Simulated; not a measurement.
## LiH (Fm-3m): thermal expansion from first principles

Wanted: α(T), C_P(T) and B(T) of LiH in the quasi-harmonic approximation.

Measurements to reproduce:
- heat capacity C_P per formula unit 28.1 J/mol/K and bulk modulus 33.7 GPa near room temperature (given in “High-Throughput Prediction of Finite-Temperature Properties using the Quasi-Harmonic Approximation”, 2016, arXiv:1603.06924)

Main program and level: unnamed code; DFT LDA, scalar-relativistic, plane waves, PAW.

The database entry behind the starting cell differs from later determinations by our own check (the deuteride, about 0.2 % short), so it need not match the best structure at ambient conditions.

## Step 1: The structure

It takes space group Fm-3m (No. 225, cubic). The conventional cell has a = 4.074 Å, b = 4.074 Å, c = 4.074 Å, α = 90.00°, β = 90.00°, γ = 90.00°. Nearest to Li lie 6 H at 2.04 Å. H has 6 Li at 2.04 Å nearest. Farther neighbours are not listed.

Coordinates:

```cif
data_structure
_symmetry_space_group_name_H-M 'Fm-3m'
_symmetry_Int_Tables_number 225
_cell_length_a 4.0735
_cell_length_b 4.0735
_cell_length_c 4.0735
_cell_angle_alpha 90.000
_cell_angle_beta 90.000
_cell_angle_gamma 90.000
_cell_volume 67.59
loop_
_atom_site_label
_atom_site_type_symbol
_atom_site_symmetry_multiplicity
_atom_site_Wyckoff_symbol
_atom_site_fract_x
_atom_site_fract_y
_atom_site_fract_z
_atom_site_occupancy
Li1 Li 4 a 0.00000 0.00000 0.00000 1
H1 H 4 b 0.50000 0.00000 0.00000 1
```

## Step 2: A first coarse run

A cheap single point shows whether the cell is a metal or an insulator and how far it is from rest; that sets the k-mesh and the occupations of what follows.

Contents of input.yaml:

```yaml
crystal:
  lattice:
    - [0.0, 2.03675, 2.03675]
    - [2.03675, 0.0, 2.03675]
    - [2.03675, 2.03675, 0.0]
  atoms:
    - { symbol: Li, position: [0.0, 0.0, 0.0] }
    - { symbol: H, position: [0.5, 0.5, 0.5] }
kpoints:
  mp_grid: { grid: [8, 8, 8] }
hamiltonian:
  xc: lda
scf:
  occupations: { method: gaussian, width: 0.1 }
output:
  forces: true
  stress: true
  eigenvalues: true
```

Run with:

```
dft run input.yaml --threads 4 --pin off --max-ram 16384MiB --backend cpu --events-out ev --progress --plain --runs-dir out
```

Numbers of over 12 decimals in the logs are rounded to 6 here.

Log:

```text
Engine: dft, aarch64-unknown-linux-gnu
Pseudopotentials: kind: paw
Pseudopotential: Li, paw, valence charge 3, recommended cutoff 420 eV (normal), Li.paw
Pseudopotential: H, paw, valence charge 1, recommended cutoff 420 eV (normal), H.paw
Functional definition: SPW92
  exchange = slater_x
  correlation = pw_c
Crystal: 2 atoms, lattice volume = 16.898 Å³
Basis set: ecut = 420 eV, 331 PW (Γ)
Bands: 6, of which v1, the nominal top of the filled ones, is band 2 counted from 1 (1 counted from 0)
Symmetry: 48 space group operations
Space group: Fm-3m (ITA 225), of the structure as read, at distance tolerance 2.6e-5 Å
k-points: 29 of 512
Non-local potential: Li, projectors of the file, l = 0: 3, l = 1: 2, l = 2: 1
Non-local potential: H, projectors of the file, l = 0: 2, l = 1: 1
PAW form: soft (Blöchl's): semilocal exchange-correlation on the pseudo side does not see the compensation charge
PAW one-centre angular grid: Li, 110 points (default); XC on 64 Gauss nodes
PAW one-centre angular grid: H, 110 points (default); XC on 64 Gauss nodes
Initial density: superposition of atomic densities (neutral atoms: chi_scale 0, normalization atom), corrected by the library's trained network
Initial wavefunctions: pseudopotential atomic-orbital guess
Functional: x = slater, c = lda
SCF iter   1: F=—  HF=-218.197325 eV  |F-HF|=—  |Δ(HF+E_count)|=         —  Δρ=1.22e-2  dr2=1.64e-2  ethr=1.77e-3  ⟨swp⟩=3.2  Hψ=1326  notcnv=0
preconditioner: auto → none  [insulator: Δε(μ)=2.520 eV  Ē_g=13.423 eV  σ=0.100 eV  W_gap=1.00  n_scr=0 (ndim 8)  ℏωp=12.8 eV  f_vac=0.000  D(μ)=0.00/eV (n_scr^D=0)  ε∞_Penn≈1.9]
SCF iter   2: F=—  HF=-218.188270 eV  |F-HF|=—  |Δ(HF+E_count)|=   9.06e-3  Δρ=4.08e-3  dr2=1.67e-3  ethr=4.10e-4  ⟨swp⟩=1.1  Hψ=410  notcnv=0
SCF iter   3: F=—  HF=-218.186957 eV  |F-HF|=—  |Δ(HF+E_count)|=   1.31e-3  Δρ=1.58e-4  dr2=1.78e-6  ethr=4.18e-5  ⟨swp⟩=2.1  Hψ=215  notcnv=0
SCF iter   4: F=—  HF=-218.186956 eV  |F-HF|=—  |Δ(HF+E_count)|=   6.30e-7  Δρ=2.04e-5  dr2=5.49e-8  ethr=4.44e-8  ⟨swp⟩=2.2  Hψ=227  notcnv=0
iter 5 did not close the SCF: its close was put off for the readings that it lacked (scf_convergence_deferred on its scf_iter line)
SCF iter   5: F=-218.186956 eV  HF=-218.186956 eV  |F-HF|=1.13e-10  |Δ(HF+E_count)|=   3.17e-8  Δρ=1.71e-6  dr2=2.77e-10  ethr=1.37e-9  ⟨swp⟩=1.1  Hψ=179  notcnv=0
SCF iter   6: F=-218.186956 eV  HF=-218.186956 eV  |F-HF|=2.84e-13  |Δ(HF+E_count)|=  1.51e-10  Δρ=1.23e-7  dr2=9.81e-13  ethr=6.92e-12  ⟨swp⟩=1.1  Hψ=491  notcnv=0
SCF 1 converged in 6 iterations: F = -218.186956 eV  dr2 = 9.81e-13
  greatest PAW one-centre occupation: 1.000 electrons in one spin orbital (limit 2), on the Li atom at site 0 (counted from 0), in its partial waves of l = 0
SCF converged after 6 iterations
Free energy (F): -218.186956 eV
Harris-Foulkes:  -218.186956 eV  (|F-HF|=2.84e-13)
Internal energy: -218.186956 eV  (E = F + TS)
E sigma→0 (E₀):  -218.186956 eV
Fermi energy:    1.796924 eV
--- Per-component energies (eV) ---
  E_band       = -89.656436
  E_kinetic    = 35.025770
  E_local      = -125.410042  (includes V_loc(G=0)·N_el)
  E_nonlocal   = -31.700996
  E_hartree    = 34.977313
  E_xc         = -19.541927
  E_vxc        = -25.490521  (∫ρ·V_xc dr)
  E_paw        = -18.943190  (= ΣΔE_a)
  E_vpaw       = -12.034310  (= ΣTr[D̂ρ^β])
  E_aug_tail   = -0.000968  (compensation charges beyond the density's cutoff)
  E_ewald      = -92.592916
  E_smearing   = -0.000000  (= −TS)
  E_closure    = 0.000000  (closes the sum)
  Σ components = -218.186956   (vs F -218.186956, Δ=0.00e0)
--- Forces (eV/Å), atoms counted from 1 ---
  atom   1  Li    -0.00000000     0.00000000     0.00000000
  atom   2  H      0.00000000    -0.00000000     0.00000000
  max |Σ_I F_I| component: 1.15e-30 eV/Å
--- Stress (GPa, compression-positive) ---
       -4.080787       0.000000       0.000000
        0.000000      -4.080787       0.000000
        0.000000       0.000000      -4.080787
  P = ⅓ Tr σ = -4.0808 GPa (-40.808 kbar)
--- Band table (eV; the first three rows and the last of 29) ---
  k-point 0: bands = ["-43.0030", "-4.9088", "15.9845", "17.3948", "17.3948", "17.3948"]
  k-point 1: bands = ["-42.9967", "-4.6403", "13.7115", "16.3124", "16.8804", "16.8804"]
  k-point 2: bands = ["-42.9812", "-3.8687", "9.6704", "14.9272", "16.2125", "16.2125"]
  k-point 28: bands = ["-42.9458", "0.2388", "5.3343", "5.3343", "11.5760", "17.1940"]
```

The job ended after 0.64 s (4 threads of Arm Neoverse V2, shared host; peak memory 0.23 GiB).

In the SCF lines HF is the Harris–Foulkes energy and dr2 the Hartree energy of the density residual, in eV; the loop may stop once dr2 is under the threshold and the program's other checks hold. Hψ counts applications of the Hamiltonian.

This step gave:

```
pressure          : -4.081 GPa
gap on the k-mesh : 2.656 eV
volume per atom   : 8.449 Å³
```

The start is under -4.1 GPa at this level and looks like an insulator or semiconductor on this mesh.

## Step 3: Finding the static equilibrium

Phonons are second derivatives about a minimum, so cell and atoms are relaxed first, inside the symmetry of the start.

input.yaml, the sections that differ from step 2:

```yaml
kpoints:
  mp_grid: { grid: [10, 10, 10] }
scf:
  occupations: { method: gaussian, width: 0.02 }
output:
  forces: true
  stress: true
  eigenvalues: true
  write_density: true
  write_potential: true
  elf: true
  volumetric_format: npy
relax:
  adjacent_minimum: "off"
  f_tol: 0.005
  max_steps: 80
  cell: { stress_tol: 0.05 }
# crystal, hamiltonian: as in step 2
```

Log:

```text
[...]
Crystal: 2 atoms, lattice volume = 16.898 Å³
Basis set: ecut = 420 eV, 331 PW (Γ)
Bands: 6, of which v1, the nominal top of the filled ones, is band 2 counted from 1 (1 counted from 0)
Symmetry: 48 space group operations
[...]
k-points: 47 of 1000
[...]
SCF iter   1: F=—  HF=-218.197468 eV  |F-HF|=—  |Δ(HF+E_count)|=         —  Δρ=1.22e-2  dr2=1.64e-2  ethr=1.77e-3  ⟨swp⟩=4.1  Hψ=2285  notcnv=0
[...]
SCF iter   6: F=-218.187068 eV  HF=-218.187068 eV  |F-HF|=1.71e-13  |Δ(HF+E_count)|=  1.35e-10  Δρ=9.18e-8  dr2=5.65e-13  ethr=1.94e-11  ⟨swp⟩=3.0  Hψ=936  notcnv=0
the search or the solves at the SCF's close seem to have found levels that the self-consistency loop had missed (the run counts 1). By its estimate they hold under 1e-12 electrons; where the run keeps them, the occupations were computed again with them
SCF 1 converged in 6 iterations: F = -218.187068 eV  dr2 = 5.65e-13
[...]
relax step   1: F+E_penalty+E_count = -218.18706751 eV  Δ(F+E_penalty+E_count) = +0.000e0 eV  max|allowed force component| = 2.416e-30 eV/Å  Δτ_max = 0.0000 Å  P = -4.085 GPa  Ω = 16.898 Å³  (6 SCF iters, accepted)
Crystal: 2 atoms, lattice volume = 15.401 Å³
Basis set: ecut = 420 eV, 307 PW (Γ)
[...]
iter 1 solved again at ethr=1.15e-4 eV; its pass at ethr=3.10e-3 eV (dr2=4.61e-3 eV) is discarded
[...]
SCF iter   5: F=-218.213465 eV  HF=-218.213465 eV  |F-HF|=1.37e-11  |Δ(HF+E_count)|=  3.61e-10  Δρ=5.90e-7  dr2=2.90e-11  ethr=1.27e-10  ⟨swp⟩=3.3  Hψ=939  notcnv=0
SCF 2 converged in 5 iterations: F = -218.213465 eV  dr2 = 2.90e-11
relax step   2: F+E_penalty+E_count = -218.21346518 eV  Δ(F+E_penalty+E_count) = -2.640e-2 eV  max|allowed force component| = 2.743e-31 eV/Å  Δτ_max = 0.0000 Å  P = -1.158 GPa  Ω = 15.401 Å³  energy of the carried Pulay correction = +9.388e-4 eV  (5 SCF iters, dr2 threshold 2.00e-7 eV, accepted)
Crystal: 2 atoms, lattice volume = 14.880 Å³
Basis set: ecut = 420 eV, 283 PW (Γ)
[...]
SCF iter   4: F=-218.215443 eV  HF=-218.215443 eV  |F-HF|=3.22e-10  |Δ(HF+E_count)|=   2.05e-7  Δρ=3.42e-6  dr2=1.23e-9  ethr=5.00e-9  ⟨swp⟩=6.9  Hψ=1600  notcnv=0
SCF 3 converged in 4 iterations: F = -218.215443 eV  dr2 = 1.23e-9
relax step   3: F+E_penalty+E_count = -218.21544272 eV  Δ(F+E_penalty+E_count) = -1.978e-3 eV  max|allowed force component| = 3.071e-31 eV/Å  Δτ_max = 0.0000 Å  P = +0.189 GPa  Ω = 14.880 Å³  energy of the carried Pulay correction = +1.286e-3 eV  (4 SCF iters, dr2 threshold 2.00e-7 eV, accepted)
[...]
relax step   4: F+E_penalty+E_count = -218.21543504 eV  Δ(F+E_penalty+E_count) = +7.683e-6 eV  max|allowed force component| = 2.249e-31 eV/Å  Δτ_max = 0.0000 Å  P = -0.007 GPa  Ω = 14.951 Å³  energy of the carried Pulay correction = +1.238e-3 eV  (3 SCF iters, dr2 threshold 8.96e-8 eV, accepted)
[...]
SCF iter   4: F=-218.214454 eV  HF=-218.214454 eV  |F-HF|=4.26e-13  |Δ(HF+E_count)|=  6.72e-10  Δρ=9.07e-8  dr2=2.36e-13  ethr=1.00e-12  ⟨swp⟩=4.1  Hψ=710  notcnv=0
SCF 5 converged in 4 iterations: F = -218.214454 eV  dr2 = 2.36e-13
relax step   5: F+E_penalty+E_count = -218.21445413 eV  Δ(F+E_penalty+E_count) = +9.809e-4 eV  max|allowed force component| = 1.664e-31 eV/Å  Δτ_max = 0.0000 Å  P = -0.050 GPa  Ω = 14.951 Å³  stress off target by 4.97e-2 GPa  SCF on the basis re-selected at this cell (its energy is not comparable with the rows above)  (4 SCF iters)
basis re-selected at this cell: Δ(F+E_penalty+E_count) = +9.809e-4 eV, ΔP = -0.043 GPa vs the last step (what re-selecting the basis moved, of the pressure what is left beyond the Pulay correction that the steps carried, after the strain that the cell walked since its last selection, with what the two solves' SCF thresholds leave and, on support functions, any second-order correction that the steps lacked; it is no m [...]
SCF converged after 4 iterations
Free energy (F): -218.214454 eV
[...]
Internal energy: -218.214454 eV  (E = F + TS)
E sigma→0 (E₀):  -218.214454 eV
Fermi energy:    2.406086 eV
[...]
--- Stress (GPa, compression-positive) ---
       -0.049704       0.000000      -0.000000
        0.000000      -0.049704       0.000000
        0.000000       0.000000      -0.049704
  P = ⅓ Tr σ = -0.0497 GPa (-0.497 kbar)
--- Band table (eV; the first three rows and the last of 47) ---
[...]
--- Relaxed structure (4 steps of the walk, 4 accepted, 1 SCFs on fresh bases) ---
  F+E_penalty+E_count = -218.21445413 eV   max|allowed force component| = 1.664e-31 eV/Å   (the final SCF, on the basis selected at the relaxed cell)
  cell:  # Å, volume = 14.9507 Å³
    - [0, 1.955289, 1.955289]
    - [1.955289, 0, 1.955289]
    - [1.955289, 1.955289, 0]
  atoms:
    - { symbol: Li, position: [0, 0, 0] }
    - { symbol: H, position: [0.5, 0.5, 0.5] }
```

The job ended after 0.8 s (4 threads; peak memory 0.26 GiB; 2.2 s of CPU time).

The steps of the relaxation:

| step | energy less that of the first step (eV) | largest force component (eV/Å) | pressure (GPa) | volume (Å³) |
| --- | --- | --- | --- | --- |
| 1 | 0.0000 | 0.0000 | -4.09 | 16.90 |
| 2 | -0.0264 | 0.0000 | -1.16 | 15.40 |
| 3 | -0.0284 | 0.0000 | 0.19 | 14.88 |
| 4 | -0.0284 | 0.0000 | -0.01 | 14.95 |
| 5* | -0.0274 | 0.0000 | -0.05 | 14.95 |

Relaxation steps marked * repeat the geometry before them on a plane-wave basis chosen anew for their cell, so energy and pressure can jump there.

Forces are held to the 48 operations that the run works with; a distortion that breaks them can't arise in this run.

| conventional cell, symmetrised | before | after | change |
| --- | --- | --- | --- |
| a (Å) | 4.074 | 3.911 | -4.0 % |
| b (Å) | 4.074 | 3.911 | -4.0 % |
| c (Å) | 4.074 | 3.911 | -4.0 % |
| volume (Å³/atom) | 8.45 | 7.48 | -11.5 % |

Final coordinates:

```
Li H
1.0
     0.00000    1.95529    1.95529
     1.95529    0.00000    1.95529
     1.95529    1.95529    0.00000
Li H
1 1
Direct
  0.00000 0.00000 0.00000
  0.50000 0.50000 0.50000
```

Numbers from this step:

```
pressure          : -0.04970 GPa
gap on the k-mesh : 2.541 eV
volume per atom   : 7.475 Å³
```

Valence density in the ac plane of the conventional cell at fractional y = 0.000, with atoms of Li and H within 0.2 Å of it. It is the smooth field of the valence electrons, not physical close to the nuclei.

Values in e/Å³, 14 rows by 14 columns, each cell a mean:
```
5.6 2.4 0.3 0.1 0.2 0.4 0.9 1.1 0.7 0.3 0.2 0.1 0.9 3.9
1.3 0.5 0.1 0.1 0.2 0.3 0.4 0.5 0.4 0.2 0.1 0.1 0.2 0.9
0.1 0.1 0.1 0.1 0.1 0.2 0.2 0.2 0.2 0.1 0.1 0.1 0.1 0.1
0.2 0.1 0.1 0.1 0.1 0.1 0.1 0.1 0.1 0.1 0.1 0.1 0.1 0.2
0.4 0.3 0.2 0.1 0.1 0.1 0.3 0.5 0.2 0.1 0.1 0.1 0.2 0.3
0.8 0.5 0.3 0.1 0.1 0.5 2.4 3.5 1.5 0.2 0.1 0.2 0.4 0.7
1.5 0.8 0.4 0.2 0.1 1.3 5.6 7.9 3.5 0.5 0.1 0.2 0.5 1.1
1.1 0.7 0.3 0.2 0.1 0.9 3.9 5.6 2.4 0.3 0.1 0.2 0.4 0.9
0.5 0.4 0.2 0.1 0.1 0.2 0.9 1.3 0.5 0.1 0.1 0.2 0.3 0.4
0.2 0.2 0.1 0.1 0.1 0.1 0.1 0.1 0.1 0.1 0.1 0.1 0.2 0.2
0.1 0.1 0.1 0.1 0.1 0.1 0.2 0.2 0.1 0.1 0.1 0.1 0.1 0.1
0.5 0.2 0.1 0.1 0.1 0.2 0.3 0.4 0.3 0.2 0.1 0.1 0.1 0.3
3.5 1.5 0.2 0.1 0.2 0.4 0.7 0.8 0.5 0.3 0.1 0.1 0.5 2.4
7.9 3.5 0.5 0.1 0.2 0.5 1.1 1.5 0.8 0.4 0.2 0.1 1.3 5.6
```
Columns run along a (3.9 Å), rows up along c (3.9 Å), edges of the conventional cell, whose origin can differ from the input's. Atoms in or near the plane, at fractional coordinates: Li at (0.00, 0.00), Li at (0.50, 0.50), H at (0.50, 0.00), H at (0.00, 0.50).

ELF in the ac plane of the conventional cell at fractional y = 0.000, with atoms of Li and H within 0.2 Å of it. It is the smooth field of the valence electrons, not physical close to the nuclei.

Ten even steps from '0' (0.51 × 1e-1) to '9' (9.99 × 1e-1), each cell a mean:
```
96017999995038
31016999984003
00013678752000
55311111111245
99730001001589
99950167401799
99950399711899
99950389601799
99840033101699
87520000001367
11112455531111
10015899973000
74017999995016
97118999995039
```
Columns run along a (3.9 Å), rows up along c (3.9 Å), edges of the conventional cell, whose origin can differ from the input's. Atoms in or near the plane, at fractional coordinates: Li at (0.00, 0.00), Li at (0.50, 0.50), H at (0.50, 0.00), H at (0.00, 0.50).

Electrostatic potential energy in the ac plane of the conventional cell at fractional y = 0.000, with atoms of Li and H within 0.2 Å of it. With pseudopotentials it is smooth inside the atoms' cores, unlike the true potential.

Ten even steps from '0' (-36 eV) to '9' (4 eV), each cell a mean:
```
13699841699852
46899988999975
88999999999998
99999999999999
99999866789999
47998632479996
04998410269981
16998521369984
89999754689998
99999988899999
99999999999999
67899999999986
24799964799863
02699810499841
```
Columns run along a (3.9 Å; values clipped at the 3rd and 97th percentile), rows up along c (3.9 Å), edges of the conventional cell, whose origin can differ from the input's. Atoms in or near the plane, at fractional coordinates: Li at (0.00, 0.00), Li at (0.50, 0.50), H at (0.50, 0.00), H at (0.00, 0.50).

The relaxation ends with a pressure of -0.05 GPa.

[end of part 1 of 4]

[Logs are printed without paths, hosts, clocks, repeated set-up lines and the standing remarks that a program may print on its own settings, such as how far it seeks lower states.]

[Hosts, paths, dates, database ids (printed as entryN), source tags and the programs' standing remarks are cut or masked in the printed files.]

[A step with changed settings may run another functional than the one named; its input shows which.]
